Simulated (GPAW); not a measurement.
**AlP (F-43m): refractive index against wavelength**

The refractive index of AlP (F-43m) below the direct gap (3.16 eV on the mesh) is read from one computed spectrum, n = √(Re ε).

Symmetry: F-43m, No. 216, cubic system. The conventional cell has a = 5.451 Å, b = 5.451 Å, c = 5.451 Å, α = 90.00°, β = 90.00°, γ = 90.00°. P on site c is surrounded by 4 Al at 2.36 Å. Al on site a is surrounded by 4 P at 2.36 Å.

Method: GPAW 26.7.0, LDA, RPA, k-mesh 11×11×11, local fields up to 50 eV, Lorentzian half width 0.15 eV.

Launch of the response step: `OMP_NUM_THREADS=1 python df.py`. The run took 48 s, its band step included, on 1 thread of Arm Neoverse V2 (shared host).

```tsv
wavelength (nm)	photon energy E (eV)	n
2000	0.620	2.8509
1550	0.800	2.8653
1310	0.946	2.8799
1064	1.165	2.9073
850	1.459	2.9556
700	1.771	3.0247
633	1.959	?
```

In the single-oscillator model n² − 1 = E₀E_d/(E₀² − E²), so 1/(n² − 1) = E₀/E_d − E²/(E₀E_d) is linear in E².

Working, on the rows shown:

| x = E² (eV²) | y = 1/(n² − 1) |
| --- | --- |
| 0.384302 | 0.140299 |
| 0.639837 | 0.138697 |
| 0.895757 | 0.137102 |
| 1.35784 | 0.134185 |
| 2.12762 | 0.129273 |
| 3.13716 | 0.122717 |

Means: x̄ = 1.4238, ȳ = 0.13371. Σ(x − x̄)(y − ȳ) = -0.03454, Σ(x − x̄)² = 5.409. Slope = -0.03454 / 5.409 = -0.006385; intercept = ȳ − slope · x̄ = 0.1428. Turned back into n, the line misses the rows shown by at most 0.0006.

Task: Predict the last column of the withheld row from the fit.

Result: At x = 3.8364 the line gives y = 0.11831, that is 3.0745. The run gave 3.0770, so the extrapolation is off by 0.0025, 1.1 % of the range in the table.

Refitted with all rows, the slope is -0.006428 and the intercept 0.14285. These give E₀ = √(intercept/−slope) = 4.71 eV and E_d = E₀/intercept = 33.0 eV; E₀ is 1.5 times the direct gap. The electronic limit at long wavelengths, without lattice vibrations, is n = √(1 + 1/intercept) = 2.829. The cell comes from an older database entry, whose edges can be off by a per cent or so. Excitons are left out; LDA gaps are as a rule too small. The values come from a sum over the points of one k-mesh and carry its error, which grows as the direct gap shrinks.

[Logs are printed without paths, hosts, clocks, repeated set-up lines and the standing remarks that a program may print on its own settings, such as how far it seeks lower states.]
